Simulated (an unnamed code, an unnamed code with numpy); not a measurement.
# LiF (Griceite): Seebeck coefficient, 300 K against p-type doping, fitted and tested on a withheld row

System: LiF (Griceite), 1 Li and 1 F in the cell, space group Fm-3m. Cell as run: a = 2.848, b = 2.848, c = 2.848 Å, angles 60.0, 60.0, 60.0°, 2 atoms. From the study “LiF (Griceite): band edges, effective masses and transport”.

Method: DFT LDA, scalar-relativistic, plane waves, norm-conserving pseudopotentials (unnamed code). Settings shared by all rows: cutoff 1142.88 eV, Gaussian occupations. Semilocal functionals usually give gaps that are too small, and light masses that are too light along with them. The cell is held at the given size, where this functional leaves a pressure of -6.6 GPa; gaps, masses and elastic constants belong to that cell.

Boltzmann transport in rigid bands with a constant relaxation time, without phonon drag. Mean of the diagonal.

Computed values, one withheld:

```csv
p-type doping (cm⁻³),"Seebeck coefficient, 300 K (μV/K)"
1.000e17,1046.4
1.000e18,848.0
3.000e18,753.3
1.000e19,649.6
3.000e19,555.0
1.000e20,?
3.000e20,357.4
1.000e21,255.9
```

**Question.** Fit the rows given and predict the Seebeck coefficient, 300 K at p-type doping = 1.000e20 cm⁻³.

**Law.** For a non-degenerate semiconductor the Seebeck coefficient moves by (k/e) ln 10 = 198 μV/K for each decade of carriers, a straight line in log10 n. Only rows with |S| over 200 μV/K (a picked bound, near the onset of degeneracy) and past any maximum of |S| are used. In symbols, S = c0 + c1 log10 n, with Seebeck coefficient, 300 K in μV/K.

**Fit.** Least squares on 7 rows: the means are 19.0616 for log10 n and 637.943 for the value; the sums about the means are Sxx = 11.656 and Sxy = -2305.31. So c1 = Sxy/Sxx = -197.778 and c0 = 637.943 − c1 × 19.0616 = 4407.91.

```csv
p-type doping (cm⁻³),log10 n,computed,fit,computed − fit
1.000e17,17,1046.4,1045.68,0.72
1.000e18,18,848.0,847.91,0.09
3.000e18,18.477,753.3,753.57,-0.27
1.000e19,19,649.6,650.13,-0.53
3.000e19,19.477,555.0,555.79,-0.79
3.000e20,20.477,357.4,358.01,-0.61
1.000e21,21,255.9,254.57,1.33
```

The slope is -198 μV/K a decade, 100 % of the non-degenerate 198.

**Prediction.** At p-type doping = 1.000e20 cm⁻³, log10 n = 20, so the law predicts 452.35 μV/K. The computed value is 451.5 μV/K, 0.85 below the prediction (0.2 % of it). The row lies between fitted rows, so this is an interpolation. The miss is about equal to the rms residual of the fit, 0.72.

Wall times in the study that this comes from, which may hold more runs than are used here (unnamed code, LDA, LiF, 2 atoms, cutoff 1142.9 eV), all on 4 threads of Arm Neoverse N1, shared host:

| run | k-mesh | dense mesh | runs | wall time |
| --- | --- | --- | --- | --- |
| SCF | 8×8×8 | – | 1 | 0.67 s |
| SCF | 10×10×10 | – | 1 | 1.1 s |
| SCF, dense-mesh levels and bands, from a saved state | 10×10×10 | 22×22×22 | 1 | 4.7 s |
| SCF and states at listed k-points, from a saved state | 10×10×10 | – | 3 | 1.2 to 2 s each |

[Launcher and loader lines and one remark on files are left out of these logs.]

[Logs are printed without paths, hosts, clocks, repeated set-up lines and the standing remarks that a program may print on its own settings, such as how far it seeks lower states.]

[Hosts, paths, dates, database ids (printed as entryN), source tags and the programs' standing remarks are cut or masked in the printed files.]
